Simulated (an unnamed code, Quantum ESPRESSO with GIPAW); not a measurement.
## How far relaxation moves the shieldings of CH4N2O

Shieldings are sensitive to bond lengths. How much do they change when the atoms of CH4N2O are relaxed?

The geometry is computed with the unnamed code; DFT, PBEsol, plane-wave PAW, default files, scalar-relativistic, relaxation.

### 1. The structure

It takes space group P-42_1m (No. 113, tetragonal). Conventional cell: a = 5.578 Å, b = 5.578 Å, c = 4.686 Å, α = 90.00°, β = 90.00°, γ = 90.00°. Nearest to O lie 1 C at 1.26 Å. Nearest to N lie 2 H at 1.00 Å and 1 C at 1.34 Å. Nearest to C lie 1 O at 1.26 Å and 2 N at 1.34 Å. H has 1 N at 1.00 Å nearest. Nearest to H lie 1 N at 1.00 Å. Farther neighbours and most contacts between anions are not listed.

As a file:

```xyz
16
Lattice="5.5780 0.0000 0.0000 0.0000 5.5780 0.0000 0.0000 0.0000 4.6860" Properties=species:S:1:pos:R:3 pbc="T T T"
O     2.7890    0.0000    1.8916
O     0.0000    2.7890    2.7944
N     1.9802    0.8088    3.8500
N     4.7692    1.9802    0.8360
N     3.5978    4.7692    3.8500
N     0.8088    3.5978    0.8360
C     2.7890    0.0000    3.1491
C     0.0000    2.7890    1.5369
H     1.9908    0.7982    0.1631
H     4.7798    1.9908    4.5229
H     3.5872    4.7798    0.1631
H     0.7982    3.5872    4.5229
H     1.3627    1.4263    3.3547
H     4.1517    1.3627    1.3313
H     4.2153    4.1517    3.3547
H     1.4263    4.2153    1.3313
```

The unnamed code does the relaxation; the shieldings come from Quantum ESPRESSO with GIPAW.

### 2. A first single point

A self-consistent run at fixed geometry supplies the density and the potential.

The input, input.yaml:

```yaml
crystal:
  lattice:
    - [5.578, 0.0, 0.0]
    - [0.0, 5.578, 0.0]
    - [0.0, 0.0, 4.686]
  atoms:
    - { symbol: O, position: [0.5, 0.0, 0.40366] }
    - { symbol: O, position: [0.0, 0.5, 0.59634] }
    - { symbol: "N", position: [0.35501, 0.14499, 0.8216] }
    - { symbol: "N", position: [0.85501, 0.35501, 0.1784] }
    - { symbol: "N", position: [0.64499, 0.85501, 0.8216] }
    - { symbol: "N", position: [0.14499, 0.64499, 0.1784] }
    - { symbol: C, position: [0.5, 0.0, 0.67203] }
    - { symbol: C, position: [0.0, 0.5, 0.32797] }
    - { symbol: H, position: [0.3569, 0.1431, 0.0348] }
    - { symbol: H, position: [0.8569, 0.3569, 0.9652] }
    - { symbol: H, position: [0.6431, 0.8569, 0.0348] }
    - { symbol: H, position: [0.1431, 0.6431, 0.9652] }
    - { symbol: H, position: [0.2443, 0.2557, 0.7159] }
    - { symbol: H, position: [0.7443, 0.2443, 0.2841] }
    - { symbol: H, position: [0.7557, 0.7443, 0.7159] }
    - { symbol: H, position: [0.2557, 0.7557, 0.2841] }
kpoints:
  mp_grid: { grid: [3, 3, 4] }
scf:
  occupations: { method: fermi_dirac, width: 0.02 }
hamiltonian:
  xc: pbesol
output:
  forces: true
  stress: true
  efg:
    quadrupole_moments_barn: { O: -0.02558, "N": 0.02044, H: 0.00285783 }
```

Command:

```bash
$ dft run input.yaml --threads 4 --pin off --max-ram 8192MiB --backend cpu --events-out ev --progress --plain --runs-dir out
```

Numbers of over 12 decimals in the logs are rounded to 6 here.

The log of the run:

```text
Engine: dft, aarch64-unknown-linux-gnu
Pseudopotentials: kind: paw
Pseudopotential: O, paw, valence charge 6, recommended cutoff 420 eV (normal), O.paw
Pseudopotential: N, paw, valence charge 5, recommended cutoff 420 eV (normal), N.paw
Pseudopotential: C, paw, valence charge 4, recommended cutoff 420 eV (normal), C.paw
Pseudopotential: H, paw, valence charge 1, recommended cutoff 420 eV (normal), H.paw
Functional definition: PBEsol
  exchange = pbesol_x
  correlation = pbesol_c
Crystal: 16 atoms, lattice volume = 145.801 Å³
Basis set: ecut = 420 eV, 2867 PW (Γ), exchange–correlation on 80×80×64 points (8 copies of the dense FFT grid, shifted against one another)
Bands: 40, of which v1, the nominal top of the filled ones, is band 24 counted from 1 (23 counted from 0)
Symmetry: 8 space group operations
Space group: P-421m (ITA 113), of the structure as read, at distance tolerance 5.3e-5 Å
k-points: 9 of 36 (time reversal used)
Non-local potential: O, projectors of the file, l = 0: 2, l = 1: 2, l = 2: 1
Non-local potential: N, projectors of the file, l = 0: 2, l = 1: 2, l = 2: 1
Non-local potential: C, projectors of the file, l = 0: 2, l = 1: 2, l = 2: 1
Non-local potential: H, projectors of the file, l = 0: 2, l = 1: 1
PAW form: soft (Blöchl's): semilocal exchange-correlation on the pseudo side does not see the compensation charge
PAW frozen core: O, regenerated for the run's functional, and the local potential with it (the file was generated under x = pbe(κ = 0.804, μ = 0.219515), c = pbe(β = 0.066725))
PAW frozen core: N, regenerated for the run's functional, and the local potential with it (the file was generated under x = pbe(κ = 0.804, μ = 0.219515), c = pbe(β = 0.066725))
PAW frozen core: C, regenerated for the run's functional, and the local potential with it (the file was generated under x = pbe(κ = 0.804, μ = 0.219515), c = pbe(β = 0.066725))
PAW one-centre angular grid: O, 110 points (default); XC on 64 Gauss nodes
PAW one-centre angular grid: N, 110 points (default); XC on 64 Gauss nodes
PAW one-centre angular grid: C, 110 points (default); XC on 64 Gauss nodes
PAW one-centre angular grid: H, 110 points (default); XC on 64 Gauss nodes
Initial density: superposition of atomic densities (neutral atoms: chi_scale 0, normalization atom), corrected by the library's trained network
Initial wavefunctions: pseudopotential atomic-orbital guess
Functional: x = pbesol(κ = 0.804, μ = 0.123457), c = pbesol(β = 0.046)
SCF iter   1: F=—  HF=-3258.380680 eV  |F-HF|=—  |Δ(HF+E_count)|=         —  Δρ=6.46e-3  dr2=4.91e-2  ethr=1.77e-3  ⟨swp⟩=6.1  Hψ=1689  notcnv=0  defer=11
preconditioner: auto → Resta (q_TF=auto, 2.267 Å⁻¹)  ε∞=2.5  [insulator: Δε(μ)=5.018 eV  Ē_g=17.512 eV  σ=0.020 eV  W_gap=1.00  n_scr=30 (ndim 8)  ℏωp=21.3 eV  f_vac=0.189  D(μ)=0.00/eV (n_scr^D=0)  ε∞_Penn≈2.5]
SCF iter   2: F=—  HF=-3258.369847 eV  |F-HF|=—  |Δ(HF+E_count)|=   1.08e-2  Δρ=2.56e-3  dr2=5.39e-3  ethr=1.02e-4  ⟨swp⟩=2.8  Hψ=679  notcnv=0  defer=94
SCF iter   3: F=—  HF=-3258.368704 eV  |F-HF|=—  |Δ(HF+E_count)|=   1.14e-3  Δρ=8.64e-4  dr2=8.91e-4  ethr=1.12e-5  ⟨swp⟩=2.8  Hψ=528  notcnv=0  defer=31
automatic band count: iteration 3 solves 33 bands in place of 40: the levels show a gap, and the empty bands left out lie too high to hold charge; the band table lists the bands solved (type scf.n_extra_bands for more)
SCF iter   4: F=—  HF=-3258.368893 eV  |F-HF|=—  |Δ(HF+E_count)|=   1.89e-4  Δρ=2.15e-4  dr2=5.54e-5  ethr=1.86e-6  ⟨swp⟩=2.2  Hψ=472  notcnv=0  defer=31
SCF iter   5: F=—  HF=-3258.368804 eV  |F-HF|=—  |Δ(HF+E_count)|=   8.90e-5  Δρ=1.02e-4  dr2=1.20e-5  ethr=1.15e-7  ⟨swp⟩=2.0  Hψ=472  notcnv=0  defer=31
SCF iter   6: F=—  HF=-3258.368815 eV  |F-HF|=—  |Δ(HF+E_count)|=   1.11e-5  Δρ=4.00e-5  dr2=2.48e-6  ethr=2.50e-8  ⟨swp⟩=2.0  Hψ=480  notcnv=0  defer=31
[...]
E sigma→0 (E₀):  -3258.368819 eV
Fermi energy:    2.658244 eV
--- Per-component energies (eV) ---
  E_band       = -375.202301
  E_kinetic    = 1176.020447
  E_local      = -3293.713145  (includes V_loc(G=0)·N_el)
  E_nonlocal   = 350.763788
  E_hartree    = 1129.651653
  E_xc         = -544.545716
  E_vxc        = -694.073170  (∫ρ·V_xc dr)
  E_paw        = -995.203178  (= ΣΔE_a)
  E_vpaw       = -173.500380  (= ΣTr[D̂ρ^β])
  E_aug_tail   = -0.004665  (compensation charges beyond the density's cutoff)
  E_ewald      = -1081.563174
  E_core_change = 0.225172  (= ΣΔE_core)
  E_smearing   = -0.000000  (= −TS)
  E_closure    = -0.000000  (closes the sum)
  Σ components = -3258.368819   (vs F -3258.368819, Δ=0.00e0)
--- Forces (eV/Å), atoms counted from 1 ---
  atom   1  O      0.00000000     0.00000000    -0.70946879
  atom   2  O      0.00000000     0.00000000     0.70946879
  atom   3  N      0.34229955    -0.34229955    -0.55838465
  atom   4  N      0.34229955     0.34229955     0.55838465
  atom   5  N     -0.34229955     0.34229955    -0.55838465
  atom   6  N     -0.34229955    -0.34229955     0.55838465
  atom   7  C     -0.00000000    -0.00000000     0.32634558
  atom   8  C     -0.00000000     0.00000000    -0.32634558
  atom   9  H      0.00443661    -0.00443661     1.08722167
  atom  10  H      0.00443661     0.00443661    -1.08722167
  atom  11  H     -0.00443661     0.00443661     1.08722167
  atom  12  H     -0.00443661    -0.00443661    -1.08722167
  atom  13  H     -0.59190453     0.59190453    -0.35857310
  atom  14  H     -0.59190453    -0.59190453     0.35857310
  atom  15  H      0.59190453    -0.59190453    -0.35857310
  atom  16  H      0.59190453     0.59190453     0.35857310
  max |Σ_I F_I| component: 2.22e-16 eV/Å
--- Stress (GPa, compression-positive) ---
        2.284904       0.000000       0.000000
        0.000000       2.284904      -0.000000
        0.000000      -0.000000       6.892552
  P = ⅓ Tr σ = 3.8208 GPa (38.208 kbar)
--- PAW observables at the nuclei: V_zz in 10²¹ V/m², potentials from the cell's mean, atoms counted from 1 ---
  atom   1  O  V_zz =   -12.007253   η = 0.9571   by run symmetry: allowed   C_q = +7.4267 MHz
            electrostatic potential = -615.424889 V   contact ρ = none
  atom   2  O  V_zz =   -12.007253   η = 0.9571   by run symmetry: allowed   C_q = +7.4267 MHz
            electrostatic potential = -615.424889 V   contact ρ = none
  atom   3  N  V_zz =    -7.681372   η = 0.2776   by run symmetry: allowed   C_q = -3.7964 MHz
            electrostatic potential = -506.570075 V   contact ρ = none
  atom   4  N  V_zz =    -7.681372   η = 0.2776   by run symmetry: allowed   C_q = -3.7964 MHz
            electrostatic potential = -506.570075 V   contact ρ = none
  atom   5  N  V_zz =    -7.681372   η = 0.2776   by run symmetry: allowed   C_q = -3.7964 MHz
            electrostatic potential = -506.570075 V   contact ρ = none
  atom   6  N  V_zz =    -7.681372   η = 0.2776   by run symmetry: allowed   C_q = -3.7964 MHz
            electrostatic potential = -506.570075 V   contact ρ = none
  atom   7  C  V_zz =    +2.469018   η = 0.0033   by run symmetry: allowed
            electrostatic potential = -404.955178 V   contact ρ = none
  atom   8  C  V_zz =    +2.469018   η = 0.0033   by run symmetry: allowed
            electrostatic potential = -404.955178 V   contact ρ = none
  atom   9  H  V_zz =    +3.871060   η = 0.1609   by run symmetry: allowed   C_q = +0.2675 MHz
            electrostatic potential = -33.814574 V   contact ρ = none
  atom  10  H  V_zz =    +3.871060   η = 0.1609   by run symmetry: allowed   C_q = +0.2675 MHz
            electrostatic potential = -33.814574 V   contact ρ = none
  atom  11  H  V_zz =    +3.871060   η = 0.1609   by run symmetry: allowed   C_q = +0.2675 MHz
            electrostatic potential = -33.814574 V   contact ρ = none
  atom  12  H  V_zz =    +3.871060   η = 0.1609   by run symmetry: allowed   C_q = +0.2675 MHz
            electrostatic potential = -33.814574 V   contact ρ = none
  atom  13  H  V_zz =    +3.722458   η = 0.1657   by run symmetry: allowed   C_q = +0.2572 MHz
            electrostatic potential = -33.868400 V   contact ρ = none
  atom  14  H  V_zz =    +3.722458   η = 0.1657   by run symmetry: allowed   C_q = +0.2572 MHz
            electrostatic potential = -33.868400 V   contact ρ = none
  atom  15  H  V_zz =    +3.722458   η = 0.1657   by run symmetry: allowed   C_q = +0.2572 MHz
            electrostatic potential = -33.868400 V   contact ρ = none
  atom  16  H  V_zz =    +3.722458   η = 0.1657   by run symmetry: allowed   C_q = +0.2572 MHz
            electrostatic potential = -33.868400 V   contact ρ = none
[key lines of the parts left out:]
SCF converged after 8 iterations
Free energy (F): -3258.368819 eV
```

Wall time 1.7 s (4 threads of Arm Neoverse V1, shared host); peak memory 0.42 GiB; 5.5 s of CPU time.

The column dr2 measures how far the density is from self-consistency, as an energy; F and HF (Harris–Foulkes) agree once it is small.

| Item | Value |
| --- | --- |
| free energy | -3258.3688 eV |
| Fermi energy | 2.658 eV |
| gap by band count | 5.091 eV |
| electrons | 48 |
| symmetry operations | 8 |
| pressure | 3.821 GPa |

The largest force, 1.09 eV/Å, shows that the atoms would still move at this level, mesh and basis. At 3.8 GPa the cell is away from the equilibrium volume of this level: left free, it would expand.

[end of part 1 of 2]

[Banner, clock, file and message-heading lines were taken out of the pw.x and gipaw.x logs.]

[Logs are printed without paths, hosts, clocks, repeated set-up lines and the standing remarks that a program may print on its own settings, such as how far it seeks lower states.]

[Hosts, paths, dates, database ids (printed as entryN), source tags and the programs' standing remarks are cut or masked in the printed files.]

[This study's Quantum ESPRESSO runs used a patched development version (8.0dev).]
